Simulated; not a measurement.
# TiSe (Pnma): relaxation for a chemical potential

Wanted: TiSe (Pnma) at rest, in the settings of the defect cells.

Program: an electronic-structure code. Level of theory: plane-wave PAW DFT, PBEsol; relaxation of a reference phase for chemical potentials; PAW set soft_1. Results are calculated unless marked as measured.

## (1) Starting point

Symmetry: Pnma, No. 62, orthorhombic system. The conventional cell has a = 6.454 Å, b = 3.493 Å, c = 6.242 Å, α = 90.00°, β = 90.00°, γ = 90.00°. Nearest to Ti lie 6 Se at 2.54 to 2.79 Å. Nearest to Se lie 6 Ti at 2.54 to 2.79 Å. Farther neighbours and most contacts between anions are not listed.

## (2) Reference phase

Lattice and positions are set free, within the symmetry that the program keeps.

Contents of pbesol/input.yaml:

```yaml
crystal:
  lattice:
    - [6.4540269, 0.0, 0.0]
    - [0.0, 3.4926398, 0.0]
    - [0.0, 0.0, 6.2423228]
  atoms:
    - { symbol: Ti, position: [0.50599802, 0.25, 0.69205023] }
    - { symbol: Ti, position: [0.00599802, 0.25, 0.80794977] }
    - { symbol: Ti, position: [0.49400198, 0.75, 0.30794977] }
    - { symbol: Ti, position: [0.99400198, 0.75, 0.19205023] }
    - { symbol: Se, position: [0.28403287, 0.75, 0.91714446] }
    - { symbol: Se, position: [0.71596713, 0.25, 0.08285554] }
    - { symbol: Se, position: [0.21596713, 0.25, 0.41714446] }
    - { symbol: Se, position: [0.78403287, 0.75, 0.58285554] }
basis:
  ecutwfc: 420
  xc_grid: 2
hamiltonian:
  xc: pbesol
  pseudopotentials: { kind: paw, paw: { folder: soft_1 }, xc_functional: pbe }
kpoints:
  mp_grid: { grid: [6, 11, 6] }
scf:
  occupations: { method: fermi_dirac, width: 0.05 }
  max_iter: 150
output:
  forces: true
  stress: true
relax:
  f_tol: 0.01
  max_steps: 60
  cell: {}
checkpoint:
  write: "../pbesol.run"
  compress: false
  write_wavefunctions: false
  write_every: 100000
```

On the command line:

```console
dft run input.yaml --threads 4 --pin off --max-ram 6594MiB --backend cpu --events-out ev --progress --plain --runs-dir out
```

Numbers of over 12 decimals in the logs are rounded to 6 here.

Output:

```text
[... repeated set-up lines and file paths are left out, and long positions are rounded to six places ...]
Engine: dft, x86_64-unknown-linux-gnu
Pseudopotentials: kind: paw
Pseudopotential: Ti, paw, valence charge 12, recommended cutoff 420 eV (normal), soft_1/Ti.paw
Pseudopotential: Se, paw, valence charge 16, recommended cutoff 420 eV (normal), soft_1/Se.paw
Functional definition: PBEsol
  exchange = pbesol_x
  correlation = pbesol_c
Crystal: 8 atoms, lattice volume = 140.712 Å³
Basis set: ecut = 420 eV, 2751 PW (Γ), exchange–correlation on 90×48×90 points (8 copies of the dense FFT grid, shifted against one another)
Bands: 68, of which v1, the nominal top of the filled ones, is band 56 counted from 1 (55 counted from 0)
Symmetry: 8 space group operations
Space group: Pnma (ITA 62), of the structure as read, at distance tolerance 5.2e-5 Å
k-points: 96 of 396
Non-local potential: Ti, projectors of the file, l = 0: 3, l = 1: 2, l = 2: 3, l = 3: 1
Non-local potential: Se, projectors of the file, l = 0: 2, l = 1: 2, l = 2: 3, l = 3: 1
PAW form: soft (Blöchl's): semilocal exchange-correlation on the pseudo side does not see the compensation charge
PAW frozen core: Ti, regenerated for the run's functional, and the local potential with it (the file was generated under x = pbe(κ = 0.804, μ = 0.219515), c = pbe(β = 0.066725))
PAW frozen core: Se, regenerated for the run's functional, and the local potential with it (the file was generated under x = pbe(κ = 0.804, μ = 0.219515), c = pbe(β = 0.066725))
PAW one-centre angular grid: Ti, 590 points (default); XC on 64 Gauss nodes
PAW one-centre angular grid: Se, 590 points (default); XC on 64 Gauss nodes
Initial density: superposition of atomic densities (chi_scale 0.1, normalization cell, long waves kept (reshape's long-wave potential 0.00 eV rms))
Initial wavefunctions: pseudopotential atomic-orbital guess
Functional: x = pbesol(κ = 0.804, μ = 0.123457), c = pbesol(β = 0.046)
SCF iter   1: F=—  HF=-31609.504396 eV  |F-HF|=—  |Δ(HF+E_count)|=         —  Δρ=1.14e-1  dr2=3.79e1  ethr=3.10e-3  ⟨swp⟩=5.3  Hψ=19690  notcnv=0
preconditioner: auto → Kerker (q_TF=auto, 2.626 Å⁻¹)  [metal: Δε(μ)=0.034 eV  Ē_g=5.740 eV  σ=0.050 eV  W_gap=0.16  n_scr=38 (ndim 8)  ℏωp=19.8 eV  f_vac=0.000  D(μ)=4.38/eV (n_scr^D=38)]
SCF iter   2: F=—  HF=-31604.343812 eV  |F-HF|=—  |Δ(HF+E_count)|=    5.16e0  Δρ=5.08e-2  dr2=9.39e0  ethr=3.10e-3  ⟨swp⟩=3.9  Hψ=14262  notcnv=0  defer=73
SCF iter   3: F=—  HF=-31602.325291 eV  |F-HF|=—  |Δ(HF+E_count)|=    2.02e0  Δρ=1.54e-2  dr2=9.88e-1  ethr=3.10e-3  ⟨swp⟩=3.2  Hψ=10528  notcnv=0  defer=138
SCF iter   4: F=—  HF=-31602.105180 eV  |F-HF|=—  |Δ(HF+E_count)|=   2.20e-1  Δρ=4.68e-3  dr2=6.39e-2  ethr=8.82e-4  ⟨swp⟩=3.1  Hψ=10029  notcnv=0  defer=160
SCF iter   5: F=—  HF=-31602.090010 eV  |F-HF|=—  |Δ(HF+E_count)|=   1.52e-2  Δρ=2.01e-3  dr2=9.92e-3  ethr=5.71e-5  ⟨swp⟩=2.0  Hψ=13128  notcnv=0  defer=172
SCF iter   6: F=—  HF=-31602.085332 eV  |F-HF|=—  |Δ(HF+E_count)|=   4.68e-3  Δρ=6.50e-4  dr2=7.53e-4  ethr=8.85e-6  ⟨swp⟩=2.0  Hψ=11362  notcnv=0  defer=172
SCF iter   7: F=—  HF=-31602.085360 eV  |F-HF|=—  |Δ(HF+E_count)|=   2.78e-5  Δρ=1.61e-4  dr2=4.38e-5  ethr=6.72e-7  ⟨swp⟩=2.6  Hψ=10275  notcnv=0  defer=172
SCF iter   8: F=—  HF=-31602.085374 eV  |F-HF|=—  |Δ(HF+E_count)|=   1.41e-5  Δρ=4.86e-5  dr2=2.90e-6  ethr=3.91e-8  ⟨swp⟩=2.0  Hψ=11337  notcnv=0  defer=172
SCF iter   9: F=—  HF=-31602.085375 eV  |F-HF|=—  |Δ(HF+E_count)|=   2.48e-7  Δρ=9.08e-6  dr2=1.05e-7  ethr=2.59e-9  ⟨swp⟩=2.0  Hψ=8284  notcnv=0  defer=172
SCF iter  10: F=-31602.085375 eV  HF=-31602.085375 eV  |F-HF|=5.33e-9  |Δ(HF+E_count)|=   1.92e-8  Δρ=4.74e-6  dr2=1.65e-8  ethr=8.93e-11  ⟨swp⟩=4.0  Hψ=22761  notcnv=0
SCF 1 converged in 10 iterations: F = -31602.085375 eV  dr2 = 1.65e-8
  greatest PAW one-centre occupation: 1.000 electrons in one spin orbital (limit 2), on the Se atom at site 5 (counted from 0), in its partial waves of l = 2
relax step   1: F+E_penalty+E_count = -31602.08537454 eV  Δ(F+E_penalty+E_count) = +0.000e0 eV  max|allowed force component| = 1.012e-1 eV/Å  Δτ_max = 0.0000 Å  P = -4.606 GPa  Ω = 140.712 Å³  (10 SCF iters, dr2 threshold 1.00e-7 eV, accepted)
[... the SCF cycles and remarks between the steps are left out from here to the last step ...]
relax step   2: F+E_penalty+E_count = -31602.14326330 eV  Δ(F+E_penalty+E_count) = -5.789e-2 eV  max|allowed force component| = 1.323e-1 eV/Å  Δτ_max = 0.0619 Å  P = +3.155 GPa  Ω = 131.056 Å³  energy of the carried Pulay correction = +1.834e-3 eV  (8 SCF iters, dr2 threshold 8.00e-7 eV, accepted)
relax step   3: F+E_penalty+E_count = -31602.18809916 eV  Δ(F+E_penalty+E_count) = -4.484e-2 eV  max|allowed force component| = 1.889e-2 eV/Å  Δτ_max = 0.0338 Å  P = -0.345 GPa  Ω = 135.032 Å³  energy of the carried Pulay correction = +1.064e-3 eV  (7 SCF iters, dr2 threshold 8.00e-7 eV, accepted)
relax step   4: F+E_penalty+E_count = -31602.18886838 eV  Δ(F+E_penalty+E_count) = -7.692e-4 eV  max|allowed force component| = 1.006e-2 eV/Å  Δτ_max = 0.0023 Å  P = -0.038 GPa  Ω = 134.682 Å³  energy of the carried Pulay correction = +1.131e-3 eV  (6 SCF iters, dr2 threshold 4.74e-7 eV, accepted)
relax step   5: F+E_penalty+E_count = -31602.18897066 eV  Δ(F+E_penalty+E_count) = -1.023e-4 eV  max|allowed force component| = 1.036e-2 eV/Å  Δτ_max = 0.0037 Å  P = -0.024 GPa  Ω = 134.649 Å³  energy of the carried Pulay correction = +1.137e-3 eV  (7 SCF iters, dr2 threshold 7.59e-9 eV, accepted)
relax step   6: F+E_penalty+E_count = -31602.18900076 eV  Δ(F+E_penalty+E_count) = -3.011e-5 eV  max|allowed force component| = 1.893e-4 eV/Å  Δτ_max = 0.0011 Å  P = -0.001 GPa  Ω = 134.633 Å³  energy of the carried Pulay correction = +1.140e-3 eV  (6 SCF iters, dr2 threshold 8.01e-9 eV, accepted)
Initial wavefunctions: pseudopotential atomic-orbital guess (no wavefunctions were taken with the density)
iter 1 solved again at ethr=2.75e-8 eV; its pass at ethr=3.10e-3 eV (dr2=3.08e-5 eV) is discarded
SCF iter   1: F=—  HF=-31602.187725 eV  |F-HF|=—  |Δ(HF+E_count)|=         —  Δρ=3.89e-5  dr2=3.03e-7  ethr=2.75e-8  ⟨swp⟩=3.2  Hψ=38771  notcnv=0
SCF iter   2: F=—  HF=-31602.187704 eV  |F-HF|=—  |Δ(HF+E_count)|=   2.18e-5  Δρ=2.31e-5  dr2=1.74e-7  ethr=2.70e-10  ⟨swp⟩=2.0  Hψ=11816  notcnv=0
SCF iter   3: F=—  HF=-31602.187704 eV  |F-HF|=—  |Δ(HF+E_count)|=   1.25e-7  Δρ=5.82e-6  dr2=1.81e-8  ethr=1.56e-10  ⟨swp⟩=1.4  Hψ=7379  notcnv=0
SCF iter   4: F=—  HF=-31602.187704 eV  |F-HF|=—  |Δ(HF+E_count)|=   4.76e-9  Δρ=1.06e-6  dr2=1.61e-9  ethr=1.62e-11  ⟨swp⟩=2.0  Hψ=11540  notcnv=0
SCF iter   5: F=—  HF=-31602.187704 eV  |F-HF|=—  |Δ(HF+E_count)|=  1.67e-10  Δρ=4.32e-7  dr2=2.55e-10  ethr=1.44e-12  ⟨swp⟩=2.0  Hψ=11525  notcnv=0
SCF iter   6: F=-31602.187704 eV  HF=-31602.187704 eV  |F-HF|=7.28e-12  |Δ(HF+E_count)|=  7.28e-12  Δρ=6.05e-8  dr2=6.99e-12  ethr=1.00e-12  ⟨swp⟩=4.0  Hψ=22755  notcnv=0
SCF 7 converged in 6 iterations: F = -31602.187704 eV  dr2 = 6.99e-12
relax step   7: F+E_penalty+E_count = -31602.18770363 eV  Δ(F+E_penalty+E_count) = +1.297e-3 eV  max|allowed force component| = 1.513e-4 eV/Å  Δτ_max = 0.0000 Å  P = +0.008 GPa  Ω = 134.633 Å³  stress off target by 1.16e-2 GPa  SCF on the basis re-selected at this cell (its energy is not comparable with the rows above)  (6 SCF iters)
basis re-selected at this cell: Δ(F+E_penalty+E_count) = +1.297e-3 eV, ΔP = +0.008 GPa vs the last step (what re-selecting the basis moved, of the pressure what is left beyond the Pulay correction that the steps carried, after the strain that the cell walked [...]
SCF converged after 6 iterations
Free energy (F): -31602.187704 eV
Harris-Foulkes:  -31602.187704 eV  (|F-HF|=7.28e-12)
Internal energy: -31602.152103 eV  (E = F + TS)
E sigma→0 (E₀):  -31602.169904 eV
Entropy (-TS):   -0.035600 eV (-4.450 meV/atom)
Fermi energy:    14.267393 eV
--- Per-component energies (eV) ---
  E_band       = -1837.587488
  E_kinetic    = 1581.530118
  E_local      = -12414.554491  (includes V_loc(G=0)·N_el)
  E_nonlocal   = -1159.378445
  E_hartree    = 6279.003965
  E_xc         = -807.145794
  E_vxc        = -952.015146  (∫ρ·V_xc dr)
  E_paw        = -12415.506127  (= ΣΔE_a)
  E_vpaw       = -1451.175747  (= ΣTr[D̂ρ^β])
  E_aug_tail   = -0.001795  (compensation charges beyond the density's cutoff)
  E_ewald      = -12670.690880
  E_core_change = 4.591345  (= ΣΔE_core)
  E_smearing   = -0.035600  (= −TS)
  E_closure    = 0.000000  (closes the sum)
  Σ components = -31602.187704   (vs F -31602.187704, Δ=0.00e0)
--- Forces (eV/Å), atoms counted from 1 ---
  atom   1  Ti    -0.00015109     0.00000000    -0.00013578
  atom   2  Ti    -0.00015109     0.00000000     0.00013578
  atom   3  Ti     0.00015109    -0.00000000     0.00013578
  atom   4  Ti     0.00015109    -0.00000000    -0.00013578
  atom   5  Se     0.00015132     0.00000000    -0.00007737
  atom   6  Se    -0.00015132     0.00000000     0.00007737
  atom   7  Se    -0.00015132    -0.00000000    -0.00007737
  atom   8  Se     0.00015132     0.00000000     0.00007737
  max |Σ_I F_I| component: 2.71e-20 eV/Å
--- Stress (GPa, compression-positive) ---
        0.011625      -0.000000       0.000000
       -0.000000       0.007626      -0.000000
        0.000000      -0.000000       0.004295
  P = ⅓ Tr σ = 0.0078 GPa (0.078 kbar)
--- Relaxed structure (6 steps of the walk, 6 accepted, 1 SCFs on fresh bases) ---
  F+E_penalty+E_count = -31602.18770363 eV   max|allowed force component| = 1.513e-4 eV/Å   (the final SCF, on the basis selected at the relaxed cell)
  cell:  # Å, volume = 134.6328 Å³
    - [6.393313, 0, 0]
    - [0, 3.410051, -6.6636811302820304e-18]
    - [0, -1.1909859313717177e-17, 6.175383]
  atoms:
    - { symbol: Ti, position: [0.506802, 0.250000, 0.695012] }
    - { symbol: Ti, position: [0.006802, 0.250000, 0.804988] }
    - { symbol: Ti, position: [0.493198, 0.75, 0.304988] }
    - { symbol: Ti, position: [0.993198, 0.75, 0.195012] }
    - { symbol: Se, position: [0.284580, 0.75, 0.922357] }
    - { symbol: Se, position: [0.715420, 0.250000, 0.077643] }
    - { symbol: Se, position: [0.215420, 0.250000, 0.422357] }
    - { symbol: Se, position: [0.784580, 0.75, 0.577643] }
```

Wall time 69 s (4 threads of Intel Xeon Platinum 8375C at 2.90GHz (Ice Lake), shared host); peak memory 1.1 GiB.

Step by step:

```
step  energy less that of the first step (eV)  largest force component (eV/Å)  pressure (GPa)  volume (Å³)
   1                                   0.0000                          0.1012           -4.61       140.71
   2                                  -0.0579                          0.1323            3.15       131.06
   3                                  -0.1027                          0.0189           -0.35       135.03
   4                                  -0.1035                          0.0101           -0.04       134.68
   5                                  -0.1036                          0.0104           -0.02       134.65
   6                                  -0.1036                          0.0002            0.00       134.63
  7*                                  -0.1023                          0.0002            0.01       134.63
```

Relaxation steps marked * repeat the geometry before them on a plane-wave basis chosen anew for their cell, so energy and pressure can jump there.

Forces are held to the 8 operations that the run works with; a distortion that breaks them can't arise in this run.

```
conventional cell, symmetrised  before  after  change
                         a (Å)   6.454  6.393  -0.9 %
                         b (Å)   3.493  3.410  -2.4 %
                         c (Å)   6.242  6.175  -1.1 %
              volume (Å³/atom)   17.59  16.83  -4.3 %
```

The atoms that moved most (Å, as changes of fractional coordinates times the final cell):

```
atom      dx     dy      dz  length
 Se5   0.003  0.000   0.032   0.032
 Se8   0.003  0.000  -0.032   0.032
 Se6  -0.003  0.000  -0.032   0.032
 Se7  -0.003  0.000   0.032   0.032
 Ti4  -0.005  0.000   0.018   0.019
 Ti2   0.005  0.000  -0.018   0.019
 Ti3  -0.005  0.000  -0.018   0.019
 Ti1   0.005  0.000   0.018   0.019
```

Final coordinates:

```xyz
8
Lattice="6.3933 0.0000 0.0000 0.0000 3.4101 0.0000 0.0000 0.0000 6.1754" Properties=species:S:1:pos:R:3 pbc="T T T"
Ti    3.2401    0.8525    4.2920
Ti    0.0435    0.8525    4.9711
Ti    3.1532    2.5575    1.8834
Ti    6.3498    2.5575    1.2043
Se    1.8194    2.5575    5.6959
Se    4.5739    0.8525    0.4795
Se    1.3773    0.8525    2.6082
Se    5.0161    2.5575    3.5672
```

This step gave:

- energy per atom on the program's zero: -3950.2712 eV

The relaxation ends with a largest force component of 1.5e-4 eV/Å and a pressure of 0.01 GPa.

## (3) Results

```json
{"formation energy from Ti (hcp) and Se (trigonal (grey) selenium)": "-1.213 eV/atom", "volume per atom, start and end": "17.59 and 16.83 Å³", "cell vectors at the end, lengths": "6.393, 3.410, 6.175 Å"}
```

**Reading.** The cell shrank by 4.3 % in volume. From the first step to the last the energy fell by 0.102 eV, across changes of basis, and the largest move was 0.032 Å (Se5 and 3 other atoms alike). The energy per atom is on the program's own zero and has a meaning only in differences between runs alike.

[Logs are printed without paths, hosts, clocks, repeated set-up lines and the standing remarks that a program may print on its own settings, such as how far it seeks lower states.]

[Elemental Th, Pa, Ac and Ra were run at their measured lattice, without relaxation.]

[Hosts, paths, dates, database ids (printed as entryN), source tags and the programs' standing remarks are cut or masked in the printed files.]
